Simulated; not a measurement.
Consider Y2Mn2O7, space group Fd-3m.

```xyz
22
Lattice="0.0000 4.9550 4.9550 4.9550 0.0000 4.9550 4.9550 4.9550 0.0000" Properties=species:S:1:pos:R:3 pbc="T T T"
Y     1.2387    1.2387    1.2387
Y     1.2387    3.7162    3.7162
Y     3.7162    3.7162    1.2387
Y     3.7162    1.2387    3.7162
Mn    6.1937    6.1937    6.1937
Mn    6.1937    3.7162    3.7162
Mn    3.7162    3.7162    6.1937
Mn    3.7162    6.1937    3.7162
O     9.4429    7.4324    7.4324
O     4.9550    6.9655    4.9550
O     5.4219    7.4324    7.4324
O     4.9550    2.9444    4.9550
O     7.4324    9.4429    7.4324
O     4.9550    4.9550    6.9655
O     7.4324    5.4219    7.4324
O     4.9550    4.9550    2.9444
O     2.9444    4.9550    4.9550
O     7.4324    7.4324    9.4429
O     6.9655    4.9550    4.9550
O     7.4324    7.4324    5.4219
O     0.0000    0.0000    0.0000
O     2.4775    2.4775    2.4775
```

Computed with an electronic-structure code: PBEsol with U = 4 eV on Mn d; plane-wave spin-polarised DFT, collinear, default PAW files, self-consistent single point. Settings: cutoff 420 eV, 4×4×4 k-mesh, Fermi-Dirac occupations, smearing width 0.05 eV, initial order ferro ++++, supercell matrix ([1, 0, 0], [0, 1, 0], [0, 0, 1]), start orbitals atoms, starting moments on Mn, summing to 18 μB. The run is spin-polarised. Functional: PBEsol with U = 4 eV on Mn d. The cell is a database entry; whether it is the phase that this substance takes at low temperature was not checked, so the results belong to this structure alone.

Question: Give the site moment at this level of theory.

The site moments add up to 10.22 μB, near the cell's 12.00 μB; the rest lies between the atoms. Symmetry leaves 4 kinds of site among the 22 atoms, and equivalent atoms carry values of equal size. Of the site moment by atom, the largest in size is 2.77 μB, on Mn5.

Site moment by atom:

| atom | site moment (μB) |
| --- | --- |
| Y1 | 0.01 |
| Y2 | 0.01 |
| Y3 | 0.01 |
| Y4 | 0.01 |
| Mn5 | 2.77 |
| Mn6 | 2.77 |
| Mn7 | 2.77 |
| Mn8 | 2.77 |
| O9 | -0.07 |
| O10 | -0.07 |
| O11 | -0.07 |
| O12 | -0.07 |
| O13 | -0.07 |
| O14 | -0.07 |
| O15 | -0.07 |
| O16 | -0.07 |
| O17 | -0.07 |
| O18 | -0.07 |
| O19 | -0.07 |
| O20 | -0.07 |
| O21 | -0.01 |
| O22 | -0.01 |

Wall times in the study that this comes from, which may hold more runs than are used here (Y2Mn2O7, 22 atoms, k-mesh 4×4×4), all on 1 × NVIDIA GB200 with 32 threads of Arm Neoverse V2, shared host:

| run | level | cutoff | runs | wall time |
| --- | --- | --- | --- | --- |
| SCF | PBEsol+U, spin-polarised | 420 eV | 3 | 2.3 s each |
| SCF, exchange couplings and bands, from a saved state | PBEsol+U, spin-polarised | 420 eV | 10 | 4.2 to 18 s each |
| SCF, exchange couplings and bands, from a saved state | PBEsol, spin-polarised | 420 eV | 1 | 4.5 s |
| SCF, exchange couplings and bands, from a saved state (altered settings) | PBEsol+U, spin-polarised | 420 eV | 2 | 4.2 to 6.1 s each |
| SCF (altered settings) | PBEsol, spin-polarised | 420 eV | 1 | 1.6 s |
| SCF, exchange couplings and bands, from a saved state | LDA+U, spin-polarised | 420 eV | 1 | 4.7 s |
| SCF, exchange couplings and bands, from a saved state | r2SCAN+U, spin-polarised | 500 eV | 1 | 7.1 s |

Each time is that of one step. Some steps read the files of earlier runs, which need not all be listed here.

[Logs and program files are shortened in this print: banners, set-up blocks, solver, clock and traceback lines can be left out without a mark of their own.]

[Logs are printed without paths, hosts, clocks, repeated set-up lines and the standing remarks that a program may print on its own settings, such as how far it seeks lower states.]

[Hosts, paths, dates, database ids (printed as entryN), source tags and the programs' standing remarks are cut or masked in the printed files.]

[Where a cell is said to come from a database of computed structures, the database is the Materials Project.]
